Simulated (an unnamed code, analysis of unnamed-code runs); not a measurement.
# Vibrations at V_O in SiO2 (P3_221)

Aim: the vibrational modes that V_O brings to SiO2 (P3_221) at charge +1. Model: a cell of 72 host atoms with 1 O taken out, relaxed beforehand.

Main program and level: unnamed code; plane-wave PAW DFT, PBE; finite-displacement force constants among the atoms nearest to a defect, the others at rest; PAW set soft_1.

### 1. The starting structure

The cell holds 71 atoms: 24 Si and 47 O. Its edges and angles: a = 10.042 Å, b = 10.042 Å, c = 11.019 Å, α = 90.0°, β = 90.0°, γ = 120.0°. It derives from SiO2 (space group P3_221). Nearest the centre at fractional (0.293, 0.421, 0.436): Si20 at 1.59 Å, Si10 at 1.67 Å, O24 at 2.32 Å, O14 at 2.50 Å, O16 at 2.50 Å, O26 at 2.58 Å, O4 at 2.58 Å, O6 at 2.72 Å. The cell carries charge +1.

The cell's shortest repeat is 10.0 Å.

### 2. Vibrational modes, charge +1, moment 1

Forces under small displacements give the force constants. A mode that lives on the defect needs only the atoms around it, at up to six displacements each.

The 14 atoms nearest to the defect's starting centre are displaced in turn, the others stay at rest.

The choice cuts a shell of neighbours at 3.68 Å, so modes on the outermost atoms depend on the cut, which can also split degenerate modes.

phon.qp1_M1/input.yaml reads:

```yaml
crystal:
  lattice:
    - [10.04163817, 0.0, 0.0]
    - [-5.02081909, 8.69631375, 0.0]
    - [0.0, 0.0, 11.01854852]
  atoms:
    - { symbol: Si, position: [-0.00229065822, 0.23104421263, 0.16578299357] }
    - { symbol: Si, position: [0.26093597417, 0.25848539948, -0.0012762872] }
    - { symbol: Si, position: [0.24059513327, -0.00792025579, 0.32704229017] }
    - { symbol: O, position: [0.07917846914, 0.35718971414, 0.27828632317] }
    - { symbol: O, position: [0.12908213351, 0.20574050054, 0.10358915474] }
    - { symbol: O, position: [0.21519519923, 0.12334131879, 0.39690761388] }
    - { symbol: O, position: [0.41991418964, 0.28836829531, 0.06132011528] }
    - { symbol: O, position: [0.37793386863, 0.07777905391, 0.22935919057] }
    - { symbol: Si, position: [-0.00762125347, 0.24397139918, 0.6659960424] }
    - { symbol: Si, position: [0.25628814477, 0.25335000162, 0.49704904193] }
[... 1 atom line left out ...]
    - { symbol: O, position: [0.08397376222, 0.37572360018, 0.76653480835] }
[... 1 atom line left out ...]
    - { symbol: O, position: [0.11482698302, 0.22035989942, 0.5820290839] }
[... 1 atom line left out ...]
    - { symbol: O, position: [0.41410180328, 0.30870418531, 0.56924604513] }
[... 3 atom lines left out ...]
    - { symbol: Si, position: [0.2384547881, 0.49151163624, 0.33124282753] }
[... 1 atom line left out ...]
    - { symbol: O, position: [0.28593901145, 0.89965464132, 0.4242784778] }
[... 1 atom line left out ...]
    - { symbol: O, position: [0.21562613257, 0.6027580948, 0.42119007429] }
[... 1 atom line left out ...]
    - { symbol: O, position: [0.3759454268, 0.57168205367, 0.234951633] }
[... 1 atom line left out ...]
    - { symbol: Si, position: [0.2645036963, 0.75645768531, 0.50661535817] }
    - { symbol: Si, position: [0.24182965768, 0.50113588773, 0.83322931894] }
[... 2 atom lines left out ...]
    - { symbol: O, position: [0.12835699088, 0.70572453401, 0.60514355536] }
[... 1 atom line left out ...]
    - { symbol: O, position: [0.42666557453, 0.80205379649, 0.57029188383] }
    - { symbol: O, position: [0.37676744586, 0.58234878567, 0.73138978979] }
    - { symbol: Si, position: [0.50216198291, 0.23872759171, 0.16474251032] }
[... 2 atom lines left out ...]
    - { symbol: O, position: [0.57545993381, 0.37462723626, 0.26686389228] }
[... 4 atom lines left out ...]
    - { symbol: O, position: [0.86688158996, 0.07275331849, 0.22678092186] }
    - { symbol: Si, position: [0.49243670122, 0.24011106093, 0.66638054108] }
[... 2 atom lines left out ...]
    - { symbol: O, position: [0.57786775389, 0.36737279452, 0.77151968574] }
[... 3 atom lines left out ...]
    - { symbol: O, position: [0.90327648307, 0.29717237988, 0.57368439265] }
[... 1 atom line left out ...]
    - { symbol: Si, position: [0.50283637397, 0.73583108779, 0.16831054212] }
[... 1 atom line left out ...]
    - { symbol: Si, position: [0.73531209642, 0.50227331899, 0.33072708871] }
    - { symbol: O, position: [0.57726076649, 0.86511218479, 0.27420482882] }
[... 1 atom line left out ...]
    - { symbol: O, position: [0.62916440492, 0.70505384325, 0.10281741] }
    - { symbol: O, position: [0.70411318885, 0.62963484076, 0.39603487762] }
[... 2 atom lines left out ...]
    - { symbol: Si, position: [0.50587352662, 0.74317506784, 0.67044094756] }
    - { symbol: Si, position: [0.76389548906, 0.7636313515, 0.49971964322] }
[... 3 atom lines left out ...]
    - { symbol: O, position: [0.63046351823, 0.71034440174, 0.60282762763] }
[... 2 atom lines left out ...]
    - { symbol: O, position: [0.86729814052, 0.57493109562, 0.72732940392] }
  host:
    repeats: [2, 2, 2]
    atoms:
      - { symbol: Si, position: [0.0, 0.47647467, 0.33333333] }
      - { symbol: Si, position: [0.52352533, 0.52352533, 0.0] }
      # ... 7 more atoms of the perfect host
total_charge: 1
basis:
  ecutwfc: 420
  xc_grid: 2
hamiltonian:
  xc: pbe
  pseudopotentials: { kind: paw, paw: { folder: soft_1 } }
kpoints:
  mp_grid: { grid: [1, 1, 1] }
magnetization:
  spin_polarized: true
  initial_magnetization: 1
  spin_locking: { lock_magnetization: hard }
scf:
  occupations: { method: fermi_dirac, width: 0.01 }
  max_iter: 60
output: {}
checkpoint:
  read: "../qp1_M1.relax_smeared.run"
  write: "../phon.qp1_M1.run"
  compress: false
  write_wavefunctions: false
  write_every: 100000
phonons:
  supercell: [1, 1, 1]
  displaced_sites: [3, 5, 8, 9, 13, 15, 19, 23, 25, 27, 34, 38, 59, 67]
```

Launch:

```console
dft run input.yaml --threads 4 --pin off --max-ram 11304MiB --backend cpu --events-out ev --progress --plain --runs-dir out
```

Numbers of over 12 decimals in the logs are rounded to 6 here.

The program printed:

```text
[... repeated set-up lines and file paths are left out, and long positions are rounded to six places ...]
Engine: dft, aarch64-unknown-linux-gnu
Pseudopotentials: kind: paw
Pseudopotential: Si, paw, valence charge 4, recommended cutoff 420 eV (normal), soft_1/Si.paw
Pseudopotential: O, paw, valence charge 6, recommended cutoff 420 eV (normal), soft_1/O.paw
Functional definition: PBE
  parameter kappa = 0.804
  parameter beta = 0.066725
  exchange = pbe_x(kappa = kappa, mu = beta*pi^2/3)
  correlation = pbe_c(beta = beta)
Crystal: 71 atoms, lattice volume = 962.197 Å³
Basis set: ecut = 420 eV, 18793 PW (Γ), exchange–correlation on 144×144×150 points (8 copies of the dense FFT grid, shifted against one another)
Bands: 260, of which v1, the nominal top of the filled ones, is band 189 counted from 1 (188 counted from 0)
Symmetry: 1 space group operations
k-points: 1
Non-local potential: Si, projectors of the file, l = 0: 2, l = 1: 2, l = 2: 1
Non-local potential: O, projectors of the file, l = 0: 2, l = 1: 2, l = 2: 1
PAW form: soft (Blöchl's): semilocal exchange-correlation on the pseudo side does not see the compensation charge
PAW one-centre angular grid: Si, 110 points (default); XC on 64 Gauss nodes
PAW one-centre angular grid: O, 110 points (default); XC on 64 Gauss nodes
Initial density: read from a saved state, or passed on in memory by an earlier SCF of this step, an earlier step, the calling program or the single point that the run made first
Starting moments: Σ|m| = 1 μB on 71 of 71 sites; this step starts from the density that it was given
Initial wavefunctions: those read from a saved state, or passed on in memory by an earlier step or the calling program
Functional: x = pbe(κ = 0.804, μ = 0.219515), c = pbe(β = 0.066725)
iter 1 solved again at ethr=1.30e-11 eV; its pass at ethr=3.10e-3 eV (dr2=4.92e-8 eV) is discarded
SCF iter   1: F=—  HF=-42010.604299 eV  |F-HF|=—  |Δ(HF+E_count)|=         —  Δρ=1.37e-6 (↑1.37e-6 ↓1.32e-6)  dr2=4.91e-8  dr2_m=3.53e-10  M=1.000 μB ∫|m|=1.040 μB  β_m=0.30  ethr=1.30e-11  ⟨swp⟩=2.0  Hψ=1445  notcnv=0
preconditioner: auto → Resta (q_TF=auto, 2.334 Å⁻¹)  ε∞=3.0  [insulator: Δε(μ)=1.956 eV  Ē_g=16.438 eV  σ=0.010 eV  W_gap=1.00  n_scr=212 (ndim 8)  ℏωp=23.2 eV  f_vac=0.149  D(μ)=0.00/eV (n_scr^D=0)  ε∞_Penn≈3.0]
spin=Collinear: Resta preconditioning applied to the charge; magnetization (m = ρ↑ − ρ↓) channel mixes plain (no charge-response kernel on spin).
SCF iter   2: F=—  HF=-42010.604299 eV  |F-HF|=—  |Δ(HF+E_count)|=   6.16e-9  Δρ=9.18e-7 (↑9.18e-7 ↓8.81e-7)  dr2=2.44e-8  dr2_m=2.17e-10  M=1.000 μB ∫|m|=1.040 μB  β_m=0.59  ethr=1.30e-11  ⟨swp⟩=1.0  Hψ=520  notcnv=0
SCF iter   3: F=—  HF=-42010.604299 eV  |F-HF|=—  |Δ(HF+E_count)|=   1.58e-8  Δρ=2.99e-7 (↑2.99e-7 ↓2.92e-7)  dr2=4.11e-9  dr2_m=2.39e-11  M=1.000 μB ∫|m|=1.040 μB  β_m=0.62  ethr=6.48e-12  ⟨swp⟩=2.0  Hψ=726  notcnv=0
SCF iter   4: F=—  HF=-42010.604299 eV  |F-HF|=—  |Δ(HF+E_count)|=   2.93e-9  Δρ=9.30e-8 (↑9.26e-8 ↓9.30e-8)  dr2=2.51e-10  dr2_m=1.02e-12  M=1.000 μB ∫|m|=1.040 μB  β_m=0.78  ethr=1.09e-12  ⟨swp⟩=2.0  Hψ=886  notcnv=0
SCF iter   5: F=-42010.604299 eV  HF=-42010.604299 eV  |F-HF|=4.37e-11  |Δ(HF+E_count)|=  2.04e-10  Δρ=4.70e-8 (↑4.68e-8 ↓4.70e-8)  dr2=5.80e-11  dr2_m=7.30e-14  M=1.000 μB ∫|m|=1.040 μB  ethr=1.00e-12  ⟨swp⟩=4.5  Hψ=1566  notcnv=0
SCF 1 converged in 5 iterations: F = -42010.604299 eV  dr2 = 5.80e-11
[...]
SCF 2 converged in 9 iterations: F = -42010.604255 eV  dr2 = 4.12e-12
[...]
SCF 3 converged in 4 iterations: F = -42010.604253 eV  dr2 = 4.81e-12
[...]
SCF 4 converged in 9 iterations: F = -42010.604194 eV  dr2 = 2.90e-12
[...]
SCF 5 converged in 4 iterations: F = -42010.604204 eV  dr2 = 4.26e-12
[...]
SCF 82 converged in 9 iterations: F = -42010.604162 eV  dr2 = 2.39e-12
[...]
SCF 83 converged in 4 iterations: F = -42010.604147 eV  dr2 = 4.20e-12
[...]
SCF 84 converged in 9 iterations: F = -42010.604157 eV  dr2 = 5.21e-12
[...]
SCF 85 converged in 4 iterations: F = -42010.604147 eV  dr2 = 3.25e-12
SCF converged after 5 iterations
Magnetization: 1.0000 μB (189.0000 up, 188.0000 down)
Absolute magnetization: 1.0435 μB (∫|ρ↑−ρ↓|, with the PAW one-centre terms)
Spin contamination: 0.0021 ħ² per cell (⟨S²⟩ above its minimum at these occupations)
Per-site moments (μB) at R_I (Å): [(0.000666036, 0.666371), (-4.6659661037507205e-6, 0.669626), (0.00154024, 0.666600), [... 68 left out ...]
Free energy (F): -42010.604299 eV
Harris-Foulkes:  -42010.604299 eV  (|F-HF|=4.37e-11)
Internal energy: -42010.604299 eV  (E = F + TS)
E sigma→0 (E₀):  -42010.604299 eV
Fermi energy:    3.200373 (↑ 4.700424, ↓ 2.918608) eV
--- Per-component energies (eV) ---
  E_band       = -1837.141983
  E_kinetic    = 9115.670167
  E_local      = -24098.971118  (includes V_loc(G=0)·N_el)
  E_nonlocal   = 2977.628926
  E_hartree    = 8883.295861
  E_xc         = -4731.882933
  E_vxc        = -5456.926830  (∫ρ·V_xc dr)
  E_paw        = -19977.505162  (= ΣΔE_a)
  E_vpaw       = -2141.174518  (= ΣTr[D̂ρ^β])
  E_aug_tail   = 0.039188  (compensation charges beyond the density's cutoff)
  E_ewald      = -14178.879227
  E_smearing   = -0.000000  (= −TS)
  E_closure    = 0.000000  (closes the sum)
  E_deformation_potential = 11.090160  (in the stress; not in F)
  Σ components = -42010.604299   (vs F -42010.604299, Δ=0.00e0)
--- Forces (eV/Å), atoms counted from 1 ---
  atom   1  Si     0.00125308    -0.00253152    -0.00169100
  atom   2  Si     0.00127660     0.00141408     0.00235753
  [... 1 atom left out ...]
  atom   4  O      0.00048872    -0.00201433     0.00480013
  [... 1 atom left out ...]
  atom   6  O     -0.00144313     0.00508408     0.00320816
  [... 3 atoms left out ...]
  atom  10  Si     0.00181023    -0.00286180    -0.00271293
  [... 3 atoms left out ...]
  atom  14  O     -0.00415463    -0.00029942    -0.00084308
  [... 1 atom left out ...]
  atom  16  O      0.00110098     0.00232118    -0.00086765
  [... 3 atoms left out ...]
  atom  20  Si    -0.00395122     0.00536142    -0.00311699
  [... 3 atoms left out ...]
  atom  24  O     -0.00171085     0.00459533     0.00561551
  [... 1 atom left out ...]
  atom  26  O      0.00230816     0.00112035     0.00088426
  [... 8 atoms left out ...]
  atom  35  O      0.00061058     0.00303304    -0.00016918
  [... 24 atoms left out ...]
  atom  60  O     -0.00186249     0.00351153     0.00142784
  [... 11 atoms left out ...]
  max |Σ_I F_I| component: 2.49e-6 eV/Å
--- Band table (eV) ---
  k-point 0 ↑: bands = ["-17.3970", "-17.2003", "-16.9798", "-16.9376", [... 252 left out ...] "13.3693", "13.4092", "13.4552", "13.4992"]
  k-point 0 ↓: bands = ["-17.3640", "-17.1480", "-16.9599", "-16.9077", [... 252 left out ...] "13.3818", "13.4204", "13.4629", "13.5121"]
--- Phonons: 84 displaced members + reference (amplitude 0.0025 Å, Σ member SCF iterations 556) ---
  symmetry images taken by strict's conditions (phonons.symmetry_images: auto; settled by no image being taken that strict refuses)
  force constants formed among 14 of 71 sites (O 3, O 5, Si 8, Si 9, O 13, O 15, Si 19, O 23, O 25, Si 27, O 34, O 38, O 59, O 67); the other 57 at rest. The modes move the named sites alone.
  the frequencies, the zero-point energy and the sums are of the block with the acoustic sum rule laid on its rows. Row sums over every site: 3.3e-4 eV/Å² at the most
  transpose residual: 3.5e-4 eV/Å²
  largest component of a force at the reference: 5.6e-3 eV/Å on a named site, 4.8e-3 eV/Å on a site at rest
  frequencies among the named sites at Γ of the cell (cm⁻¹): 177.26 185.79 198.88 201.54 204.90 221.85 228.15 238.36 256.27 287.94 293.98 304.98 312.70 316.55 332.24 338.30 364.18 384.28 391.56 398.08 415.84 421.27 432.57 435.62 529.31 536.72 661.14 665.57 [...]
  unstable modes among the named sites: 0
  frequencies as built, with no sum rule (cm⁻¹): 177.25 185.78 198.88 201.53 204.90 221.85 228.14 238.36 256.27 287.93 293.98 304.97 312.70 316.55 332.24 338.30 364.18 384.28 391.56 398.08 415.84 421.27 432.57 435.62 529.31 536.72 661.14 665.57 674.74 679.76 [...]
  zero-point energy: 1.417510 eV/cell   skipped modes (ω ≤ 0): 0
  not written: the harmonic force-constant file, the file of eigenvectors (these modes' are written with the force constants), the density of states and the dispersion, which are of every site
```

The job ended after 14 min (4 threads of Arm Neoverse V1, shared host; peak memory 1.7 GiB).

Frequencies (cm⁻¹): 177, 186, 199, 202, 205, 222, 228, 238, 256, 288, 294, 305, 313, 317, 332, 338, 364, 384, 392, 398, 416, 421, 433, 436, 529, 537, 661, 666, 675, 680, 690, 695, 915, 961, 999, 1002, 1026, 1052, 1080, 1095, 1122, 1138.

The highest modes, neighbours within 0.3 cm⁻¹ together, with the atoms that hold the largest share of the mass-weighted motion:

| mode (cm⁻¹) | modes | mostly on | share |
| --- | --- | --- | --- |
| 1138 | 1 | O14 | 0.71 |
| 1122 | 1 | O24 | 0.62 |
| 1095 | 1 | O6 | 0.56 |
| 1080 | 1 | 2 O atoms | 0.68 |
| 1052 | 1 | 3 O atoms | 0.78 |
| 1026 | 1 | 4 O atoms | 0.99 |
| 1002 | 1 | 8 O atoms | 0.90 |
| 999 | 1 | 8 O atoms | 0.92 |
| 961 | 1 | 4 O atoms | 0.99 |
| 915 | 1 | 4 O atoms | 1.00 |
| 695 | 1 | 2 Si atoms | 0.98 |
| 690 | 1 | 2 Si atoms | 0.96 |

Displacements in the mode at 1138 cm⁻¹, the longest set to 1:

| atom | x | y | z |
| --- | --- | --- | --- |
| O14 | 0.82 | 0.04 | -0.57 |
| Si10 | -0.31 | 0.00 | 0.23 |
| O24 | 0.08 | -0.16 | -0.14 |
| Si9 | -0.14 | 0.02 | 0.10 |
| O6 | 0.02 | -0.10 | -0.08 |
| Si20 | -0.05 | 0.04 | 0.04 |
| O4 | 0.02 | 0.04 | 0.03 |
| Si28 | 0.00 | 0.02 | 0.04 |

The same force constants with one atom's mass changed (harmonic; one of equivalent atoms and modes; a selection: the three modes with most weight on each atom were tried, and rows pass where the shift fits the atom's share).

| atom | mass (u) | new mass (u) | mode (cm⁻¹) | with the new mass (cm⁻¹) | old over new |
| --- | --- | --- | --- | --- | --- |
| O24 | 15.999 | 17.999 | 1122 | 1082 | 1.037 |
| O24 | 15.999 | 17.999 | 338 | 332 | 1.017 |
| O24 | 15.999 | 17.999 | 199 | 193 | 1.028 |
| Si20 | 28.085 | 29.974 | 1080 | 1070 | 1.010 |
| Si20 | 28.085 | 29.974 | 537 | 530 | 1.012 |
| Si10 | 28.085 | 29.974 | 529 | 522 | 1.014 |
| Si10 | 28.085 | 29.974 | 392 | 387 | 1.012 |
| Si10 | 28.085 | 29.974 | 186 | 184 | 1.013 |
| Si20 | 28.085 | 29.974 | 177 | 174 | 1.016 |

### 3. Outcome

* atoms displaced: 14
* highest modes: 1138, 1122, 1095, 1080 cm⁻¹
* highest mode lies on: O14, share 0.71

In words: The highest mode among the displaced atoms lies at 1138 cm⁻¹, with a share of 0.71 on O14. No mode lies more than 3 % above the host's highest zone-centre mode (1201 cm⁻¹, from a linear-response run of the host's unit cell, which may be at another functional or a lower cutoff, so it is good to some per cent); those near or below it would mix with host modes that the held atoms shut out, so they aren't local modes for certain. In the relaxed cell the nearest neighbours of O14 are Si10 at 1.59 Å, Si9 at 1.65 Å and O52 at 2.60 Å. Limits: harmonic modes at zero temperature, the far atoms held, one cell of 71 atoms sampled at the zone centre, and PBE's own bond lengths, which move frequencies by a few per cent.

[Logs are printed without paths, hosts, clocks, repeated set-up lines and the standing remarks that a program may print on its own settings, such as how far it seeks lower states.]

[Hosts, paths, dates, database ids (printed as entryN), source tags and the programs' standing remarks are cut or masked in the printed files.]

[For some hosts the program warned that the k-mesh of the response run may be too coarse for force constants and the static dielectric constant; such warnings are not shown here.]
